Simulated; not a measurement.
**FeCo3: parallel and opposed starts**

Aim: find out whether FeCo3 carries moments, and which collinear order costs least.

Method: PBEsol; plane-wave spin-polarised DFT, collinear, default PAW files, self-consistent single point.

**1. Set-up**

The structure is tetragonal, space group P4/mmm (No. 123). The conventional cell has a = 2.466 Å, b = 2.466 Å, c = 7.063 Å, α = 90.00°, β = 90.00°, γ = 90.00°. Nearest to Fe lie 4 Fe at 2.47 Å and 8 Co at 2.50 Å. Co has 8 Co at 2.46 to 2.47 Å and 4 Fe at 2.50 Å nearest. Nearest to Co lie 12 Co at 2.46 to 2.47 Å. Farther neighbours are not listed.

Coordinates:

```cif
data_structure
_symmetry_space_group_name_H-M 'P 1'
_symmetry_Int_Tables_number 1
_cell_length_a 2.4660
_cell_length_b 2.4660
_cell_length_c 7.0635
_cell_angle_alpha 90.000
_cell_angle_beta 90.000
_cell_angle_gamma 90.000
_cell_volume 42.95
loop_
_atom_site_label
_atom_site_type_symbol
_atom_site_fract_x
_atom_site_fract_y
_atom_site_fract_z
_atom_site_occupancy
Fe1 Fe 0.00000 0.00000 0.00000 1
Co2 Co 0.50000 0.50000 0.74540 1
Co3 Co 0.00000 0.00000 0.50000 1
Co4 Co 0.50000 0.50000 0.25460 1
```

**2. Start 1: ferro ++++**

The first start has every moment pointing the same way.

Contents of input.yaml:

```yaml
crystal:
  lattice:
    - [2.46601, 0.0, 0.0]
    - [0.0, 2.46601, 0.0]
    - [0.0, 0.0, 7.063459]
  atoms:
    - { symbol: Fe, position: [0.0, 0.0, 0.0], spin: 2.8 }
    - { symbol: Co, position: [0.5, 0.5, 0.745404], spin: 2.0 }
    - { symbol: Co, position: [0.0, 0.0, 0.5], spin: 2.0 }
    - { symbol: Co, position: [0.5, 0.5, 0.254596], spin: 2.0 }
magnetization:
  spin_polarized: true
kpoints:
  mp_grid: { grid: [14, 14, 6] }
hamiltonian:
  xc: pbesol
scf:
  occupations: { method: fermi_dirac, width: 0.1 }
  lower_state_search: "off"
checkpoint:
  write: ground.run
  compress: false
  write_wavefunctions: false
  write_every: 100000
```

On the command line:

```console
> dft run input.yaml --threads 2 --pin off --max-ram 5120MiB --backend cpu --events-out ev --progress --plain --runs-dir out
```

Numbers of over 12 decimals in the logs are rounded to 6 here.

Log:

```text
Engine: dft, aarch64-unknown-linux-gnu
Pseudopotentials: kind: paw
Pseudopotential: Fe, paw, valence charge 16, recommended cutoff 420 eV (normal), Fe.paw
Pseudopotential: Co, paw, valence charge 17, recommended cutoff 420 eV (normal), Co.paw
Functional definition: PBEsol
  exchange = pbesol_x
  correlation = pbesol_c
Crystal: 4 atoms, lattice volume = 42.954 Å³
Basis set: ecut = 420 eV, 807 PW (Γ)
Bands: 46, of which v1, the nominal top of the filled ones, is band 34 counted from 1 (33 counted from 0)
Symmetry: 16 space group operations
Space group: P4/mmm (ITA 123), of the structure as read, at distance tolerance 3.5e-5 Å
Magnetic group: BNS 123.339 (UNI 999), of the structure as read, at distance tolerance 3.5e-5 Å
k-points: 144 of 1176
Non-local potential: Fe, projectors of the file, l = 0: 3, l = 1: 2, l = 2: 3, l = 3: 1
Non-local potential: Co, projectors of the file, l = 0: 3, l = 1: 2, l = 2: 3, l = 3: 1
PAW form: soft (Blöchl's): semilocal exchange-correlation on the pseudo side does not see the compensation charge
PAW frozen core: Fe, regenerated for the run's functional, and the local potential with it (the file was generated under x = pbe(κ = 0.804, μ = 0.219515), c = pbe(β = 0.066725))
PAW frozen core: Co, regenerated for the run's functional, and the local potential with it (the file was generated under x = pbe(κ = 0.804, μ = 0.219515), c = pbe(β = 0.066725))
PAW one-centre angular grid: Fe, 590 points (default); XC on 64 Gauss nodes
PAW one-centre angular grid: Co, 590 points (default); XC on 64 Gauss nodes
Initial density: superposition of atomic densities (chi_scale 0.1, normalization cell)
Starting moments: Σ|m| = 8.8 μB on 4 of 4 sites
Initial wavefunctions: pseudopotential atomic-orbital guess
Functional: x = pbesol(κ = 0.804, μ = 0.123457), c = pbesol(β = 0.046)
iter 1 solved again at ethr=2.32e-3 eV; its pass at ethr=3.10e-3 eV (dr2=1.55e0 eV) is discarded
SCF iter   1: F=—  HF=-19727.602340 eV  |F-HF|=—  |Δ(HF+E_count)|=         —  Δρ=5.02e-2 (↑5.02e-2 ↓4.49e-2)  dr2=1.56e0  dr2_m=2.89e-1  M=7.275 μB ∫|m|=7.397 μB  β_m=0.30  ethr=2.32e-3  ⟨swp⟩=1.5  Hψ=58707  notcnv=0
preconditioner: auto → Kerker (q_TF=auto, 2.938 Å⁻¹)  [metal: Δε(μ)=0.004 eV  Ē_g=9.335 eV  σ=0.100 eV  W_gap=0.01  n_scr=18 (ndim 8)  ℏωp=33.5 eV  f_vac=0.000  D(μ)=4.49/eV (n_scr^D=56)]
spin=Collinear: Kerker preconditioning applied to the charge; magnetization (m = ρ↑ − ρ↓) channel mixes plain (no charge-response kernel on spin).
SCF iter   2: F=—  HF=-19727.587043 eV  |F-HF|=—  |Δ(HF+E_count)|=   1.53e-2  Δρ=3.23e-2 (↑2.13e-2 ↓3.23e-2)  dr2=4.66e-1  dr2_m=1.36e-1  M=7.309 μB ∫|m|=7.500 μB  β_m=0.30  ethr=2.32e-3  ⟨swp⟩=2.2  Hψ=18868  notcnv=0
SCF iter   3: F=—  HF=-19727.672972 eV  |F-HF|=—  |Δ(HF+E_count)|=   8.59e-2  Δρ=4.13e-2 (↑1.87e-2 ↓4.13e-2)  dr2=9.19e-1  dr2_m=1.59e-1  M=7.186 μB ∫|m|=7.438 μB  β_m=0.30  ethr=6.95e-4  ⟨swp⟩=2.0  Hψ=17483  notcnv=0  defer=595
SCF iter   4: F=—  HF=-19727.678886 eV  |F-HF|=—  |Δ(HF+E_count)|=   5.91e-3  Δρ=1.15e-2 (↑1.01e-2 ↓1.15e-2)  dr2=4.22e-2  dr2_m=3.39e-2  M=7.202 μB ∫|m|=7.495 μB  β_m=0.30  ethr=6.95e-4  ⟨swp⟩=2.0  Hψ=15449  notcnv=0  defer=769
SCF iter   5: F=—  HF=-19727.706170 eV  |F-HF|=—  |Δ(HF+E_count)|=   2.73e-2  Δρ=9.29e-3 (↑6.78e-3 ↓9.29e-3)  dr2=2.49e-2  dr2_m=2.03e-2  M=7.199 μB ∫|m|=7.529 μB  β_m=1.00  ethr=6.30e-5  ⟨swp⟩=2.1  Hψ=16107  notcnv=0  defer=769
SCF iter   6: F=—  HF=-19727.749864 eV  |F-HF|=—  |Δ(HF+E_count)|=   4.37e-2  Δρ=7.27e-3 (↑4.95e-3 ↓7.27e-3)  dr2=2.87e-2  dr2_m=6.48e-3  M=7.152 μB ∫|m|=7.576 μB  β_m=0.30  ethr=3.71e-5  ⟨swp⟩=2.0  Hψ=25051  notcnv=0  defer=769
SCF iter   7: F=—  HF=-19727.748455 eV  |F-HF|=—  |Δ(HF+E_count)|=   1.41e-3  Δρ=3.20e-3 (↑3.20e-3 ↓1.86e-3)  dr2=3.71e-3  dr2_m=1.40e-3  M=7.151 μB ∫|m|=7.583 μB  β_m=0.30  ethr=3.71e-5  ⟨swp⟩=1.0  Hψ=13582  notcnv=0  defer=767
Mixer restart at iter 7: flushing history
spin-set hold released at iteration 7 (site moments contracting): the magnetisation degrees of freedom join the quasi-Newton model from the next iteration; the mixer history was flushed
SCF iter   8: F=—  HF=-19727.749768 eV  |F-HF|=—  |Δ(HF+E_count)|=   1.31e-3  Δρ=2.79e-3 (↑2.79e-3 ↓8.48e-4)  dr2=3.08e-3  dr2_m=7.19e-4  M=7.154 μB ∫|m|=7.591 μB  β_m=0.62  ethr=5.53e-6  ⟨swp⟩=1.0  Hψ=12456  notcnv=0  defer=765
SCF iter   9: F=—  HF=-19727.754043 eV  |F-HF|=—  |Δ(HF+E_count)|=   4.27e-3  Δρ=1.17e-2 (↑3.25e-3 ↓1.17e-2)  dr2=9.34e-2  dr2_m=7.95e-3  M=7.151 μB ∫|m|=7.597 μB  β_m=0.30  ethr=4.60e-6  ⟨swp⟩=2.0  Hψ=22474  notcnv=0  defer=765  recentre
SCF iter  10: F=—  HF=-19727.750919 eV  |F-HF|=—  |Δ(HF+E_count)|=   3.12e-3  Δρ=1.01e-3 (↑1.01e-3 ↓9.61e-4)  dr2=7.25e-4  dr2_m=1.77e-4  M=7.155 μB ∫|m|=7.602 μB  β_m=0.37  ethr=4.60e-6  ⟨swp⟩=2.0  Hψ=22255  notcnv=0  defer=763
SCF iter  11: F=—  HF=-19727.751126 eV  |F-HF|=—  |Δ(HF+E_count)|=   2.07e-4  Δρ=1.59e-3 (↑4.13e-4 ↓1.59e-3)  dr2=1.52e-3  dr2_m=2.36e-4  M=7.161 μB ∫|m|=7.614 μB  β_m=0.47  ethr=1.08e-6  ⟨swp⟩=2.3  Hψ=18618  notcnv=0  defer=765
SCF iter  12: F=—  HF=-19727.751160 eV  |F-HF|=—  |Δ(HF+E_count)|=   3.40e-5  Δρ=4.86e-4 (↑3.52e-4 ↓4.86e-4)  dr2=8.60e-5  dr2_m=5.75e-5  M=7.159 μB ∫|m|=7.613 μB  β_m=0.59  ethr=1.08e-6  ⟨swp⟩=1.1  Hψ=12811  notcnv=0  defer=765
SCF iter  13: F=—  HF=-19727.751182 eV  |F-HF|=—  |Δ(HF+E_count)|=   2.17e-5  Δρ=1.08e-4 (↑1.08e-4 ↓1.06e-4)  dr2=1.40e-5  dr2_m=2.31e-6  M=7.161 μB ∫|m|=7.617 μB  β_m=0.72  ethr=1.28e-7  ⟨swp⟩=2.0  Hψ=22109  notcnv=0  defer=765
SCF iter  14: F=—  HF=-19727.751190 eV  |F-HF|=—  |Δ(HF+E_count)|=   8.11e-6  Δρ=9.28e-5 (↑9.28e-5 ↓8.57e-5)  dr2=6.30e-6  dr2_m=4.16e-7  M=7.161 μB ∫|m|=7.617 μB  β_m=0.86  ethr=2.10e-8  ⟨swp⟩=2.0  Hψ=22181  notcnv=0  defer=765
SCF iter  15: F=—  HF=-19727.751190 eV  |F-HF|=—  |Δ(HF+E_count)|=   2.92e-7  Δρ=5.52e-5 (↑2.33e-5 ↓5.52e-5)  dr2=1.73e-6  dr2_m=2.53e-7  M=7.161 μB ∫|m|=7.617 μB  β_m=0.93  ethr=9.40e-9  ⟨swp⟩=2.4  Hψ=18929  notcnv=0  defer=765
SCF iter  16: F=—  HF=-19727.751190 eV  |F-HF|=—  |Δ(HF+E_count)|=   6.67e-8  Δρ=2.98e-5 (↑1.38e-5 ↓2.98e-5)  dr2=1.21e-6  dr2_m=3.18e-8  M=7.161 μB ∫|m|=7.617 μB  β_m=0.81  ethr=2.58e-9  ⟨swp⟩=1.1  Hψ=12470  notcnv=0  defer=765
SCF iter  17: F=—  HF=-19727.751190 eV  |F-HF|=—  |Δ(HF+E_count)|=   1.75e-8  Δρ=1.97e-5 (↑9.92e-6 ↓1.97e-5)  dr2=5.61e-7  dr2_m=1.17e-8  M=7.161 μB ∫|m|=7.617 μB  β_m=0.68  ethr=1.81e-9  ⟨swp⟩=1.0  Hψ=12404  notcnv=0  defer=765
SCF iter  18: F=-19727.751190 eV  HF=-19727.751190 eV  |F-HF|=6.69e-9  |Δ(HF+E_count)|=   1.63e-8  Δρ=3.80e-6 (↑9.96e-7 ↓3.80e-6)  dr2=7.63e-9  dr2_m=1.03e-9  M=7.161 μB ∫|m|=7.617 μB  ethr=1.49e-10  ⟨swp⟩=1.0  Hψ=26808  notcnv=0
SCF 1 converged in 18 iterations: F = -19727.751190 eV  dr2 = 7.63e-9
  greatest PAW one-centre occupation: 1.002 electrons in one spin orbital (limit 2), on the Fe atom at site 0 (counted from 0), in its partial waves of l = 1
SCF converged after 18 iterations
Magnetization: 7.1613 μB (37.0806 up, 29.9194 down)
Absolute magnetization: 7.6190 μB (∫|ρ↑−ρ↓|, with the PAW one-centre terms)
Spin contamination: 0.1007 ħ² per cell (⟨S²⟩ above its minimum at these occupations)
Per-site moments (μB) at R_I (Å): [(2.392266, 1.017229), (1.630124, 1.014220), (1.701693, 1.014220), (1.630124, 1.014220)]
Free energy (F): -19727.751190 eV
Harris-Foulkes:  -19727.751190 eV  (|F-HF|=6.69e-9)
Internal energy: -19727.606080 eV  (E = F + TS)
E sigma→0 (E₀):  -19727.678635 eV
Entropy (-TS):   -0.145110 eV (-36.277 meV/atom)
Fermi energy:    19.040662 eV
--- Per-component energies (eV) ---
  E_band       = -916.517611
  E_kinetic    = 1714.310260
  E_local      = -10485.560582  (includes V_loc(G=0)·N_el)
  E_nonlocal   = 1587.072809
  E_hartree    = 4396.106093
  E_xc         = -591.203416
  E_vxc        = -766.078476  (∫ρ·V_xc dr)
  E_paw        = -5782.773220  (= ΣΔE_a)
  E_vpaw       = -1758.476571  (= ΣTr[D̂ρ^β])
  E_aug_tail   = 0.001071  (compensation charges beyond the density's cutoff)
  E_ewald      = -10566.303556
  E_core_change = 0.744459  (= ΣΔE_core)
  E_smearing   = -0.145110  (= −TS)
  E_closure    = -0.000000  (closes the sum)
  Σ components = -19727.751190   (vs F -19727.751190, Δ=0.00e0)
```

Elapsed: 28 s, on 2 threads of Arm Neoverse V1, shared host; peak memory 0.61 GiB.

Site moment by atom:

```
atom  site moment (μB)
 Fe1              2.39
 Co2              1.63
 Co3              1.70
 Co4              1.63
```

The run ends ferromagnetic, with moments up to 2.39 μB.

**3. Order 2, typed as antiferro q=(1/2,1/2,1/2) +−+−+−+−**

Wavevectors q are in fractions of the reciprocal vectors of the first cell as typed.

Opposed moments come next.

The cell is doubled to 8 atoms to hold this order.

input.yaml, the sections that differ from step 2:

```yaml
crystal:
  lattice:
    - [4.93202, 0.0, 0.0]
    - [2.46601, 2.46601, 0.0]
    - [2.46601, 0.0, 7.063459]
  atoms:
    - { symbol: Fe, position: [0.0, 0.0, 0.0], spin: 2.8 }
    - { symbol: Fe, position: [0.5, 0.0, 0.0], spin: -2.8 }
    - { symbol: Co, position: [0.627298, 0.5, 0.745404], spin: 2.0 }
    - { symbol: Co, position: [0.127298, 0.5, 0.745404], spin: -2.0 }
    - { symbol: Co, position: [0.75, 0.0, 0.5], spin: 2.0 }
    - { symbol: Co, position: [0.25, 0.0, 0.5], spin: -2.0 }
    - { symbol: Co, position: [0.872702, 0.5, 0.254596], spin: 2.0 }
    - { symbol: Co, position: [0.372702, 0.5, 0.254596], spin: -2.0 }
kpoints:
  mp_grid: { grid: [13, 13, 13] }
output:
  write_density: true
  write_potential: true
  elf: true
  volumetric_format: npy
# magnetization, hamiltonian, scf, checkpoint: as in step 2
```

Log:

```text
Engine: dft, aarch64-unknown-linux-gnu
Pseudopotentials: kind: paw
Pseudopotential: Fe, paw, valence charge 16, recommended cutoff 420 eV (normal), Fe.paw
Pseudopotential: Co, paw, valence charge 17, recommended cutoff 420 eV (normal), Co.paw
Functional definition: PBEsol
  exchange = pbesol_x
  correlation = pbesol_c
Crystal: 8 atoms, lattice volume = 85.909 Å³
Basis set: ecut = 420 eV, 1655 PW (Γ)
Bands: 91, of which v1, the nominal top of the filled ones, is band 67 counted from 1 (66 counted from 0)
Symmetry: 4 space group operations
Space group: Imm2 (ITA 44), of the structure as read, at distance tolerance 4.4e-5 Å
Magnetic group: BNS 44.233 (UNI 331), of the structure as read, at distance tolerance 4.4e-5 Å
k-points: 343 of 2197 (time reversal used)
Non-local potential: Fe, projectors of the file, l = 0: 3, l = 1: 2, l = 2: 3, l = 3: 1
Non-local potential: Co, projectors of the file, l = 0: 3, l = 1: 2, l = 2: 3, l = 3: 1
PAW form: soft (Blöchl's): semilocal exchange-correlation on the pseudo side does not see the compensation charge
PAW frozen core: Fe, regenerated for the run's functional, and the local potential with it (the file was generated under x = pbe(κ = 0.804, μ = 0.219515), c = pbe(β = 0.066725))
PAW frozen core: Co, regenerated for the run's functional, and the local potential with it (the file was generated under x = pbe(κ = 0.804, μ = 0.219515), c = pbe(β = 0.066725))
PAW one-centre angular grid: Fe, 590 points (default); XC on 64 Gauss nodes
PAW one-centre angular grid: Co, 590 points (default); XC on 64 Gauss nodes
Initial density: superposition of atomic densities (chi_scale 0.1, normalization cell)
Starting moments: Σ|m| = 17.6 μB on 8 of 8 sites
Starting magnetic order: antiferromagnet; a translation exchanges its spin sublattices: spin-degenerate at every k-point
Initial wavefunctions: pseudopotential atomic-orbital guess
Functional: x = pbesol(κ = 0.804, μ = 0.123457), c = pbesol(β = 0.046)
SCF iter   1: F=—  HF=-39454.355520 eV  |F-HF|=—  |Δ(HF+E_count)|=         —  Δρ=8.92e-2 (↑8.92e-2 ↓8.92e-2)  dr2=1.05e1  dr2_m=3.87e0  M=0.000 μB ∫|m|=12.382 μB  β_m=0.30  ethr=3.10e-3  ⟨swp⟩=4.5  Hψ=96355  notcnv=0  defer=1578
preconditioner: auto → Kerker (q_TF=auto, 2.938 Å⁻¹)  [metal: Δε(μ)=0.001 eV  Ē_g=8.810 eV  σ=0.100 eV  W_gap=0.00  n_scr=42 (ndim 8)  ℏωp=33.5 eV  f_vac=0.000  D(μ)=12.87/eV (n_scr^D=206)]
spin=Collinear: Kerker preconditioning applied to the charge; magnetization (m = ρ↑ − ρ↓) channel mixes plain (no charge-response kernel on spin).
SCF iter   2: F=—  HF=-39454.696295 eV  |F-HF|=—  |Δ(HF+E_count)|=   3.41e-1  Δρ=1.01e-1 (↑1.01e-1 ↓1.01e-1)  dr2=2.91e1  dr2_m=2.41e0  M=0.000 μB ∫|m|=12.058 μB  β_m=0.30  ethr=3.10e-3  ⟨swp⟩=2.1  Hψ=51489  notcnv=0  defer=2783
SCF iter   3: F=—  HF=-39454.323540 eV  |F-HF|=—  |Δ(HF+E_count)|=   3.73e-1  Δρ=7.32e-2 (↑7.32e-2 ↓7.32e-2)  dr2=9.85e0  dr2_m=2.51e0  M=0.000 μB ∫|m|=11.554 μB  β_m=0.30  ethr=3.10e-3  ⟨swp⟩=2.5  Hψ=41085  notcnv=0  defer=2783
SCF iter   4: F=—  HF=-39454.139217 eV  |F-HF|=—  |Δ(HF+E_count)|=   1.84e-1  Δρ=4.04e-2 (↑4.04e-2 ↓4.04e-2)  dr2=4.47e-1  dr2_m=1.20e0  M=0.000 μB ∫|m|=11.312 μB  β_m=0.30  ethr=3.10e-3  ⟨swp⟩=2.0  Hψ=38876  notcnv=0  defer=2867
SCF iter   5: F=—  HF=-39454.224036 eV  |F-HF|=—  |Δ(HF+E_count)|=   8.48e-2  Δρ=3.64e-2 (↑3.64e-2 ↓3.64e-2)  dr2=5.70e-1  dr2_m=9.48e-1  M=0.000 μB ∫|m|=10.978 μB  β_m=0.30  ethr=3.34e-4  ⟨swp⟩=2.0  Hψ=30406  notcnv=0  defer=2869
SCF iter   6: F=—  HF=-39454.298120 eV  |F-HF|=—  |Δ(HF+E_count)|=   7.41e-2  Δρ=2.97e-2 (↑2.97e-2 ↓2.97e-2)  dr2=1.86e-1  dr2_m=6.55e-1  M=0.000 μB ∫|m|=10.660 μB  β_m=0.30  ethr=3.34e-4  ⟨swp⟩=2.8  Hψ=43997  notcnv=0  defer=2869
SCF iter   7: F=—  HF=-39454.347906 eV  |F-HF|=—  |Δ(HF+E_count)|=   4.98e-2  Δρ=2.80e-2 (↑2.80e-2 ↓2.80e-2)  dr2=5.11e-2  dr2_m=6.10e-1  M=0.000 μB ∫|m|=10.370 μB  β_m=0.30  ethr=1.39e-4  ⟨swp⟩=2.0  Hψ=29613  notcnv=0  defer=2869
SCF iter   8: F=—  HF=-39454.390371 eV  |F-HF|=—  |Δ(HF+E_count)|=   4.25e-2  Δρ=2.61e-2 (↑2.61e-2 ↓2.61e-2)  dr2=8.39e-2  dr2_m=5.25e-1  M=0.000 μB ∫|m|=10.105 μB  β_m=0.30  ethr=3.81e-5  ⟨swp⟩=1.0  Hψ=28493  notcnv=0  defer=2869
SCF iter   9: F=—  HF=-39454.421675 eV  |F-HF|=—  |Δ(HF+E_count)|=   3.13e-2  Δρ=2.36e-2 (↑2.36e-2 ↓2.36e-2)  dr2=3.43e-2  dr2_m=4.35e-1  M=0.000 μB ∫|m|=9.854 μB  β_m=0.30  ethr=3.81e-5  ⟨swp⟩=1.0  Hψ=28815  notcnv=0  defer=2869
[...]
spin-set hold released at iteration 12 (site moments contracting): the magnetisation degrees of freedom join the quasi-Newton model from the next iteration; the mixer history was flushed
[...]
SCF iter  24: F=—  HF=-39454.671793 eV  |F-HF|=—  |Δ(HF+E_count)|=   3.19e-3  Δρ=4.91e-3 (↑4.91e-3 ↓4.91e-3)  dr2=7.20e-2  dr2_m=1.12e-3  M=0.000 μB ∫|m|=4.951 μB  β_m=0.57  ethr=2.11e-6  ⟨swp⟩=2.0  Hψ=52795  notcnv=0  defer=2912  recentre
[...]
SCF iter  27: F=—  HF=-39454.671509 eV  |F-HF|=—  |Δ(HF+E_count)|=   1.81e-3  Δρ=5.06e-3 (↑5.06e-3 ↓5.06e-3)  dr2=1.12e-1  dr2_m=2.10e-4  M=0.000 μB ∫|m|=4.761 μB  β_m=0.35  ethr=2.11e-6  ⟨swp⟩=2.0  Hψ=39529  notcnv=0  defer=2912  recentre
SCF iter  28: F=—  HF=-39454.669630 eV  |F-HF|=—  |Δ(HF+E_count)|=   1.88e-3  Δρ=7.56e-4 (↑7.56e-4 ↓7.56e-4)  dr2=1.54e-3  dr2_m=1.30e-4  M=0.000 μB ∫|m|=4.749 μB  β_m=0.57  ethr=2.11e-6  ⟨swp⟩=2.0  Hψ=38450  notcnv=0  defer=2913
SCF iter  29: F=—  HF=-39454.669744 eV  |F-HF|=—  |Δ(HF+E_count)|=   1.15e-4  Δρ=5.23e-4 (↑5.23e-4 ↓5.23e-4)  dr2=1.33e-3  dr2_m=8.55e-5  M=0.000 μB ∫|m|=4.681 μB  β_m=0.66  ethr=1.15e-6  ⟨swp⟩=2.0  Hψ=34283  notcnv=0  defer=2913
SCF iter  30: F=—  HF=-39454.669800 eV  |F-HF|=—  |Δ(HF+E_count)|=   5.58e-5  Δρ=8.55e-4 (↑8.55e-4 ↓8.55e-4)  dr2=3.45e-3  dr2_m=6.79e-5  M=0.000 μB ∫|m|=4.656 μB  β_m=0.63  ethr=9.91e-7  ⟨swp⟩=1.0  Hψ=28336  notcnv=0  defer=2913  recentre
SCF iter  31: F=—  HF=-39454.669729 eV  |F-HF|=—  |Δ(HF+E_count)|=   7.06e-5  Δρ=1.78e-4 (↑1.78e-4 ↓1.78e-4)  dr2=2.16e-5  dr2_m=2.15e-5  M=0.000 μB ∫|m|=4.648 μB  β_m=0.81  ethr=9.91e-7  ⟨swp⟩=1.0  Hψ=28333  notcnv=0  defer=2913
SCF iter  32: F=—  HF=-39454.669779 eV  |F-HF|=—  |Δ(HF+E_count)|=   4.91e-5  Δρ=2.16e-4 (↑2.16e-4 ↓2.16e-4)  dr2=5.39e-5  dr2_m=2.08e-5  M=0.000 μB ∫|m|=4.648 μB  β_m=0.81  ethr=1.61e-8  ⟨swp⟩=2.0  Hψ=43406  notcnv=0  defer=2918
Error: SIGTERM received: cancelled by the caller after 32 completed SCF iterations
```

The job ended after 6.3 min (2 threads; peak memory 2.7 GiB).

Residual by cycle:

cycle, log10 residual and a bar from the least value:
```
        1        1.0 ##############################
        4       -0.3 ######################
        7       -1.3 #################
        9       -1.5 ################
       12       -1.8 ##############
       15       -1.7 ##############
       18       -1.7 ###############
       21       -1.7 ##############
       24       -1.1 ##################
       26       -1.7 ##############
       29       -2.9 ########
       32       -4.3
```

The run was cut off at its time limit.

After 32 cycles the residual stands at 5.4e-5.

The program's message: “Error: SIGTERM received: cancelled by the caller after 32 completed SCF iterations”

**4. Start 3: antiferro q=(1/2,1/2,0) +−+−−+−+**

A self-consistent run from these starting moments shows which magnetic state they lead to.

The cell is doubled to 8 atoms to hold this order.

input.yaml, the sections that differ from step 3:

```yaml
crystal:
  lattice:
    - [4.93202, 0.0, 0.0]
    - [2.46601, 2.46601, 0.0]
    - [0.0, 0.0, 7.063459]
  atoms:
    - { symbol: Fe, position: [0.0, 0.0, 0.0], spin: 2.8 }
    - { symbol: Fe, position: [0.5, 0.0, 0.0], spin: -2.8 }
    - { symbol: Co, position: [0.0, 0.5, 0.745404], spin: 2.0 }
    - { symbol: Co, position: [0.5, 0.5, 0.745404], spin: -2.0 }
    - { symbol: Co, position: [0.0, 0.0, 0.5], spin: -2.0 }
    - { symbol: Co, position: [0.5, 0.0, 0.5], spin: 2.0 }
    - { symbol: Co, position: [0.0, 0.5, 0.254596], spin: -2.0 }
    - { symbol: Co, position: [0.5, 0.5, 0.254596], spin: 2.0 }
kpoints:
  mp_grid: { grid: [7, 14, 6] }
# magnetization, hamiltonian, scf, checkpoint: as in step 3
# output: removed
```

Log:

```text
[...]
Crystal: 8 atoms, lattice volume = 85.909 Å³
Basis set: ecut = 420 eV, 1667 PW (Γ)
Bands: 91, of which v1, the nominal top of the filled ones, is band 67 counted from 1 (66 counted from 0)
Symmetry: 8 space group operations
[...]
k-points: 80 of 588 (time reversal used)
[...]
Starting moments: Σ|m| = 17.6 μB on 8 of 8 sites
[...]
Per-site moments (μB) at R_I (Å): [(2.102009, 1.017229), (-2.102009, 1.017229), (2.59209211508151e-5, 1.014220), (-2.592092115080111e-5, 1.014220), (-0.788924, 1.014220), (0.788924, 1.014220), (-2.592092115103146e-5, 1.014220), (2.5920921151009015e-5, 1.014220)]
Free energy (F): -39454.692375 eV
[...]
Internal energy: -39454.177767 eV  (E = F + TS)
E sigma→0 (E₀):  -39454.435071 eV
Entropy (-TS):   -0.514608 eV (-64.326 meV/atom)
Fermi energy:    18.973861 eV
[...]
[key lines of the parts left out:]
SCF converged after 34 iterations
Magnetization: 0.0000 μB (67.0000 up, 67.0000 down)
```

The job ended after 94 s (2 threads; peak memory 0.9 GiB).

Site moment by atom:

```csv
atom,site moment (μB)
Fe1,2.10
Fe2,-2.10
Co3,0.00
Co4,0.00
Co5,-0.79
Co6,0.79
Co7,0.00
Co8,0.00
```

The run ends antiferromagnetic, with moments up to 2.10 μB; some typed moments fell under 0.15 μB, 101 meV an atom above the first run in free energy.

(Part 1 of 2 ends here.)

[Logs and program files are shortened in this print: banners, set-up blocks, solver, clock and traceback lines can be left out without a mark of their own.]

[Logs are printed without paths, hosts, clocks, repeated set-up lines and the standing remarks that a program may print on its own settings, such as how far it seeks lower states.]

[Hosts, paths, dates, database ids (printed as entryN), source tags and the programs' standing remarks are cut or masked in the printed files.]

[Where a cell is said to come from a database of computed structures, the database is the Materials Project.]
